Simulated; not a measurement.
# TaC (Fm-3m): modes against biaxial strain in the (111) plane

Wanted: the shifts of the zone-centre modes of TaC (Fm-3m) with strain.

Calculated with an electronic-structure code; DFT PBEsol, scalar-relativistic, plane waves, PAW; PAW set soft_1.

This is a report of a sequence of runs, with most program output left out.

The database entry behind the starting cell differs from later determinations by our own check (0.1 to 0.3 % short, probably kX units), so it need not match the best structure at ambient conditions.

## Step 1: Starting point

Symmetry: Fm-3m, No. 225, cubic system. The conventional cell has a = 4.446 Å, b = 4.446 Å, c = 4.446 Å, α = 90.00°, β = 90.00°, γ = 90.00°. C has 6 Ta at 2.22 Å nearest. Ta has 6 C at 2.22 Å nearest. Farther neighbours are not listed.

## Step 2: Bringing the structure to rest

Harmonic phonons are second derivatives at a point where the forces vanish, and they are wanted at zero stress, so atoms and cell are relaxed first.

Input file input.yaml:

```yaml
crystal:
  lattice:
    - [0.0, 2.223, 2.223]
    - [2.223, 0.0, 2.223]
    - [2.223, 2.223, 0.0]
  atoms:
    - { symbol: C, position: [0.5, 0.5, 0.5] }
    - { symbol: Ta, position: [0.0, 0.0, 0.0] }
kpoints:
  mp_grid: { grid: [16, 16, 16] }
hamiltonian:
  xc: pbesol
  pseudopotentials: { kind: paw, paw: { folder: soft_1 }, xc_functional: pbe }
scf:
  occupations: { method: gaussian, width: 0.1 }
output:
  forces: true
  stress: true
  eigenvalues: true
relax:
  adjacent_minimum: "off"
  f_tol: 0.005
  max_steps: 80
  cell: { stress_tol: 0.05 }
```

Started as:

```console
$ dft run input.yaml --threads 4 --pin off --max-ram 10240MiB --backend cpu --events-out ev --progress --plain --runs-dir out
```

The job ended after 3.8 s (4 threads of Arm Neoverse V1, shared host; peak memory 0.35 GiB).

The steps of the relaxation:

```
step  energy less that of the first step (eV)  largest force component (eV/Å)  pressure (GPa)  volume (Å³)
   1                                   0.0000                          0.0000           -1.48        21.97
   2                                  -0.0005                          0.0000            0.87        21.82
   3                                  -0.0005                          0.0000           -0.01        21.88
  4*                                  -0.0004                          0.0000           -0.01        21.88
```

Relaxation steps marked * repeat the geometry before them on a plane-wave basis chosen anew for their cell, so energy and pressure can jump there.

Forces are held to the 48 operations that the run works with; a distortion that breaks them can't arise in this run.

```
conventional cell, symmetrised  before  after  change
                         a (Å)   4.446  4.440  -0.1 %
                         b (Å)   4.446  4.440  -0.1 %
                         c (Å)   4.446  4.440  -0.1 %
              volume (Å³/atom)   10.99  10.94  -0.4 %
```

Final coordinates:

```
C Ta
1.0
     0.00000    2.21983    2.21983
     2.21983    0.00000    2.21983
     2.21983    2.21983    0.00000
C Ta
1 1
Direct
  0.50000 0.50000 0.50000
  0.00000 0.00000 0.00000
```

This step gave:

```
pressure          : -0.01133 GPa
volume per atom   : 10.94 Å³
gap on the k-mesh : 0 eV
```

In this step the volume went from 10.99 to 10.94 Å³/atom.

## Step 3: Tight relaxation

Phonons need small forces and stress, so the relaxation is finished with tight tolerances on 16×16×16 k points.

input.yaml, the sections that differ from step 2:

```yaml
crystal:
  lattice:
    - [0.0, 2.2198309293, 2.2198309293]
    - [2.2198309293, 0.0, 2.2198309293]
    - [2.2198309293, 2.2198309293, 0.0]
  atoms:
    - { symbol: C, position: [0.5, 0.5, 0.5] }
    - { symbol: Ta, position: [0.0, 0.0, 0.0] }
scf:
  occupations: { method: methfessel_paxton, width: 0.2 }
relax:
  adjacent_minimum: "off"
  f_tol: 0.001
  max_steps: 60
  cell: { stress_tol: 0.01 }
# kpoints, hamiltonian, output: as in step 2
```

Run time: 3.4 s. Hardware: 4 threads; peak memory 0.34 GiB.

Little changed from the start: no atom moved by 0.005 Å and no cell edge by 0.1 %.

Numbers from this step:

```yaml
pressure: 1.04e-4 GPa
```

The forces vanish by symmetry and the pressure is 0.000 GPa, within the tolerances set. The cell now holds 10.94 Å³/atom.

## Step 4: Modes at rest

The force constants come from the linear response of the density to a displacement.

The modes at rest are the reference of the series.

input.yaml, the sections that differ from step 3:

```yaml
crystal:
  lattice:
    - [0.0, 2.2197614115, 2.2197614115]
    - [2.2197614115, 0.0, 2.2197614115]
    - [2.2197614115, 2.2197614115, 0.0]
  atoms:
    - { symbol: C, position: [0.5, 0.5, 0.5] }
    - { symbol: Ta, position: [0.0, 0.0, 0.0] }
output:
  eigenvalues: true
phonons:
  method: dfpt
# kpoints, hamiltonian, scf: as in step 3
# relax: removed
```

Wall time 9.6 s (4 threads); peak memory 0.59 GiB; 35 s of CPU time.

Numbers from this step:

- sum-rule residual before enforcement: 1.81e-4 eV/Å²
- point group: m-3m
- highest optical mode at the zone centre (no LO-TO term): 564.9 cm⁻¹
- lowest optical zone-centre mode: 564.9 cm⁻¹

Patterns of degenerate modes are one choice out of their space. The modes at Γ (shares of kinetic energy by element, %):

```
mode  frequency (cm⁻¹)  symmetry  C %  Ta %
   1               0.0  acoustic    6    94
   2               0.0  acoustic    6    94
   3               0.0  acoustic    6    94
   4             564.9       T1u   94     6
   5             564.9       T1u   94     6
   6             564.9       T1u   94     6
```

Displacements in mode 5 (564.9 cm⁻¹), the largest set to 1:
```
C1   0.00  0.00  1.00
Ta2  0.00  0.00 -0.07
```

Before it was imposed, the acoustic sum rule was missed by 1.8e-4 eV/Å². Small misses are needed for a sound result but don't prove that mesh and cutoff are converged. The lowest optical mode is real, 565 cm⁻¹.

## Step 5: Relaxation of a member: biaxial strain of +4 % in the (111) plane

The cell takes a biaxial strain of +4 % in the (111) plane. The strained lengths are held, while the rest of the cell and the atoms relax.

input.yaml, the sections that differ from step 4:

```yaml
crystal:
  lattice:
    - [-0.0900596558, 2.2184922121, 2.2184922121]
    - [2.2184922121, -0.0900596558, 2.2184922121]
    - [2.2184922121, 2.2184922121, -0.0900596558]
  atoms:
    - { symbol: C, position: [0.5, 0.5, 0.5] }
    - { symbol: Ta, position: [0.0, 0.0, 0.0] }
  conventional_axes: [[-1, 1, 0], [0, -1, 1], [1, 1, 1]]
output:
  forces: true
  stress: true
  eigenvalues: true
relax:
  adjacent_minimum: "off"
  f_tol: 0.001
  max_steps: 60
  cell: { stress_tol: 0.01, fix: [a, b, gamma] }
# kpoints, hamiltonian, scf: as in step 4
# phonons: removed
```

It took 15 s on 4 threads; peak memory 0.43 GiB; 57 s of CPU time.

Relaxation path:

```
step  energy less that of the first step (eV)  largest force component (eV/Å)  pressure (GPa)  volume (Å³)
   1                                   0.0000                          0.0000          -17.32        23.17
   2                                   0.0004                          0.0000          -12.79        22.80
   3                                  -0.0021                          0.0000          -15.31        23.00
   4                                  -0.0021                          0.0000          -15.28        23.00
  5*                                  -0.0019                          0.0000          -15.29        23.00
   6                                  -0.0019                          0.0000          -15.28        23.00
  7*                                  -0.0019                          0.0000          -15.28        23.00
```

Relaxation steps marked * repeat the geometry before them on a plane-wave basis chosen anew for their cell, so energy and pressure can jump there. Relaxation step 2 was tried and not accepted.

Forces are held to the 12 operations that the run works with; a distortion that breaks them can't arise in this run.

```
conventional cell, symmetrised  before  after  change
                         a (Å)   3.265  3.265  -0.0 %
                         b (Å)   3.265  3.265  -0.0 %
                         c (Å)   7.529  7.474  -0.7 %
              volume (Å³/atom)   11.58  11.50  -0.7 %
```

The relaxed structure:

```
C Ta
1.0
    -0.10057    2.20798    2.20798
     2.20798   -0.10057    2.20798
     2.20798    2.20798   -0.10057
C Ta
1 1
Direct
  0.50000 0.50000 0.50000
  0.00000 0.00000 0.00000
```

This step gave:

- pressure: -15.28 GPa
- volume per atom: 11.50 Å³

The forces vanish by symmetry.

## Step 6: Modes of this member: biaxial strain of +4 % in the (111) plane

The zone-centre modes follow for biaxial strain of +4 % in the (111) plane.

input.yaml, the sections that differ from step 5:

```yaml
crystal:
  lattice:
    - [-0.1005684464, 2.2079834215, 2.2079834215]
    - [2.2079834215, -0.1005684464, 2.2079834215]
    - [2.2079834215, 2.2079834215, -0.1005684464]
  atoms:
    - { symbol: C, position: [0.5, 0.5, 0.5] }
    - { symbol: Ta, position: [0.0, 0.0, 0.0] }
output:
  eigenvalues: true
phonons:
  method: dfpt
# kpoints, hamiltonian, scf: as in step 5
# relax: removed
```

It took 27 s on 4 threads; peak memory 1.2 GiB; 1.7 min of CPU time.

Numbers from this step:

- sum-rule residual before enforcement: 1.26e-4 eV/Å²
- point group: -3m
- highest optical mode at the zone centre (no LO-TO term): 519.4 cm⁻¹
- lowest optical zone-centre mode: 496.9 cm⁻¹

Patterns of degenerate modes are one choice out of their space. Modes at Γ, with each element's share of the kinetic energy:

```
mode  frequency (cm⁻¹)  symmetry  C %  Ta %
   1               0.0  acoustic    6    94
   2               0.0  acoustic    6    94
   3               0.0  acoustic    6    94
   4             496.9        Eu   94     6
   5             496.9        Eu   94     6
   6             519.4       A2u   94     6
```

The lowest optical mode is real, 497 cm⁻¹, and the highest lies at 519.4 cm⁻¹.

Between step 4 and this run (strain 4 %) the value for the highest optical mode at the zone centre (no LO-TO term) moves from 565 cm⁻¹ to 519 cm⁻¹ (-8 %).

## Step 7: A member of the series: biaxial strain of -4 % in the (111) plane

The cell takes a biaxial strain of -4 % in the (111) plane. The strained lengths are held, while the rest of the cell and the atoms relax.

input.yaml, the sections that differ from step 6:

```yaml
crystal:
  lattice:
    - [0.092122389, 2.2230933441, 2.2230933441]
    - [2.2230933441, 0.092122389, 2.2230933441]
    - [2.2230933441, 2.2230933441, 0.092122389]
  atoms:
    - { symbol: C, position: [0.5, 0.5, 0.5] }
    - { symbol: Ta, position: [0.0, 0.0, 0.0] }
  conventional_axes: [[-1, 1, 0], [0, -1, 1], [1, 1, 1]]
output:
  forces: true
  stress: true
  eigenvalues: true
relax:
  adjacent_minimum: "off"
  f_tol: 0.001
  max_steps: 60
  cell: { stress_tol: 0.01, fix: [a, b, gamma] }
# kpoints, hamiltonian, scf: as in step 6
# phonons: removed
```

Wall time 14 s (4 threads); peak memory 0.43 GiB; 52 s of CPU time.

Relaxation path:

```
step  energy less that of the first step (eV)  largest force component (eV/Å)  pressure (GPa)  volume (Å³)
   1                                   0.0000                          0.0000           23.58        20.61
   2                                  -0.0016                          0.0000           18.02        20.88
   3                                  -0.0027                          0.0000           20.01        20.78
   4                                  -0.0027                          0.0000           20.06        20.78
  5*                                  -0.0030                          0.0000           20.07        20.78
   6                                  -0.0030                          0.0000           20.05        20.78
  7*                                  -0.0030                          0.0000           20.05        20.78
```

Relaxation steps marked * repeat the geometry before them on a plane-wave basis chosen anew for their cell, so energy and pressure can jump there.

The run keeps the 12 symmetry operations that it works with, so distortions that break them were not tested.

```
conventional cell, symmetrised  before  after  change
                         a (Å)   3.014  3.014  +0.0 %
                         b (Å)   3.014  3.014  +0.0 %
                         c (Å)   7.861  7.926  +0.8 %
              volume (Å³/atom)   10.30  10.39  +0.8 %
```

Final coordinates:

```xyz
2
Lattice="0.1048 2.2358 2.2358 2.2358 0.1048 2.2358 2.2358 2.2358 0.1048" Properties=species:S:1:pos:R:3 pbc="T T T"
C     2.2882    2.2882    2.2882
Ta    0.0000    0.0000    0.0000
```

Numbers from this step:

```
pressure        : 20.05 GPa
volume per atom : 10.39 Å³
```

The forces vanish by symmetry.

The cell grew by 0.8 % in volume.

## Step 8: Modes of this member: biaxial strain of -4 % in the (111) plane

The zone-centre modes follow for biaxial strain of -4 % in the (111) plane.

input.yaml, the sections that differ from step 7:

```yaml
crystal:
  lattice:
    - [0.1048077698, 2.2357787249, 2.2357787249]
    - [2.2357787249, 0.1048077698, 2.2357787249]
    - [2.2357787249, 2.2357787249, 0.1048077698]
  atoms:
    - { symbol: C, position: [0.5, 0.5, 0.5] }
    - { symbol: Ta, position: [0.0, 0.0, 0.0] }
output:
  eigenvalues: true
phonons:
  method: dfpt
# kpoints, hamiltonian, scf: as in step 7
# relax: removed
```

Elapsed: 26 s, on 4 threads; peak memory 1.1 GiB; 97 s of CPU time.

Numbers from this step:

```
sum-rule residual before enforcement                    : 7.67e-5 eV/Å²
highest optical mode at the zone centre (no LO-TO term) : 619.0 cm⁻¹
lowest optical zone-centre mode                         : 607.9 cm⁻¹
```

Patterns of degenerate modes are one choice out of their space. The modes at Γ (shares of kinetic energy by element, %):

```
mode  frequency (cm⁻¹)  symmetry  C %  Ta %
   1               0.0  acoustic    6    94
   2               0.0  acoustic    6    94
   3               0.0  acoustic    6    94
   4             607.9       A2u   94     6
   5             619.0        Eu   94     6
   6             619.0        Eu   94     6
```

The lowest optical mode is real, 608 cm⁻¹, and the highest lies at 619.0 cm⁻¹.

For the highest optical mode at the zone centre (no LO-TO term), step 4 gave 565 cm⁻¹; this run, with strain -4 %, gives 619 cm⁻¹ (+10 %).

## Step 9: The series together

The members are set side by side, also those not shown above.

Stress is positive in compression; energies are extrapolated to zero smearing, and E0 is that at rest; the edges not held and the atoms are relaxed in each cell; all runs use 16×16×16 k points and Methfessel-Paxton smearing of 0.2 eV. State of the crystal along the series:

```
strain (%)  in-plane stress (GPa)  free strain along [111] (%)  E - E0 (meV/atom)
        -4                  30.08                        3.082              79.73
        -3                  22.15                        2.225               44.3
        -2                  14.44                        1.433              19.39
        -1                  7.007                       0.7012              4.751
         0                1.04e-4                            0                  0
         1                 -6.483                       -0.695              4.484
         2                 -12.47                       -1.387              17.58
         3                 -17.94                       -2.086              38.66
         4                 -22.92                       -2.796              67.01
```

Optical modes are counted from below at rest and tracked from member to member by their patterns, and modes that stay within 0.3 cm⁻¹ of each other stand once; labels, where given, are those at rest; the edges not held and the atoms are relaxed in each cell; all runs use 16×16×16 k points and Methfessel-Paxton smearing of 0.2 eV. Optical modes along the series:

```
strain (%)  optical mode 1 T1u, doublet (cm⁻¹)  optical mode 2 T1u, singlet (cm⁻¹)
        -4                                 619                               607.9
        -3                               607.9                               596.9
        -2                               594.9                               586.2
        -1                               580.5                               575.7
         0                               564.9                               564.9
         1                               548.6                               553.7
         2                               531.6                               542.3
         3                               514.4                               530.9
         4                               496.9                               519.4
```

Value and slope at zero strain of a cubic (a lower polynomial where under five rows exist) through the rows within 2 % of rest. Slopes at rest:

```
                       mode  frequency (cm⁻¹)  shift per percent of strain (cm⁻¹)  shift per GPa of compressive stress (cm⁻¹)
optical mode 1 T1u, doublet             564.9                              -15.99                                        2.37
optical mode 2 T1u, singlet             564.9                              -10.97                                        1.62
```

## Step 10: Outcome

```
members                                                          : 9
highest optical mode at the zone centre (no LO-TO term), at rest : 564.9 cm⁻¹
biaxial modulus in the (111) plane                               : 675 GPa
optical mode 1 T1u, doublet, shift per percent                   : -15.99 cm⁻¹
optical mode 2 T1u, singlet, shift per percent                   : -10.97 cm⁻¹
```

What this shows: The stress changes by 6.75 GPa for each percent, a biaxial modulus of 675 GPa in the (111) plane. For each percent the free edge responds with -0.70 %. The strain lowers the symmetry: the level at 564.9 cm⁻¹ splits, into 619.0 and 607.9 cm⁻¹ at -4 %. The fastest shift in the table of slopes is -16.0 cm⁻¹ for each percent (optical mode 1 T1u, doublet), or 2.4 cm⁻¹ for each GPa of compressive stress. For small strain, the measured shift of a line that Raman or infrared light can see, divided by its slope, estimates the stress, if the state of stress is of this kind. These are harmonic frequencies at zero temperature: anharmonic shifts, linewidths and thermal expansion are left out. Spin-orbit coupling is left out, which can matter for the heavy elements here. With no gap, or one that is small against the smearing, the frequencies hang on the k mesh and the smearing, most of all near Kohn anomalies. The runs are without spin polarisation, although the cell has an odd electron count. The PAW files were made for PBE; the program adapts parts of them to the functional of the run, but their partial waves stay those of PBE, an approximation that was not tested in this session. Only the zone centre was solved, so an instability at another wavevector cannot show here.

[Logs are printed without paths, hosts, clocks, repeated set-up lines and the standing remarks that a program may print on its own settings, such as how far it seeks lower states.]

[Hosts, paths, dates, database ids (printed as entryN), source tags and the programs' standing remarks are cut or masked in the printed files.]
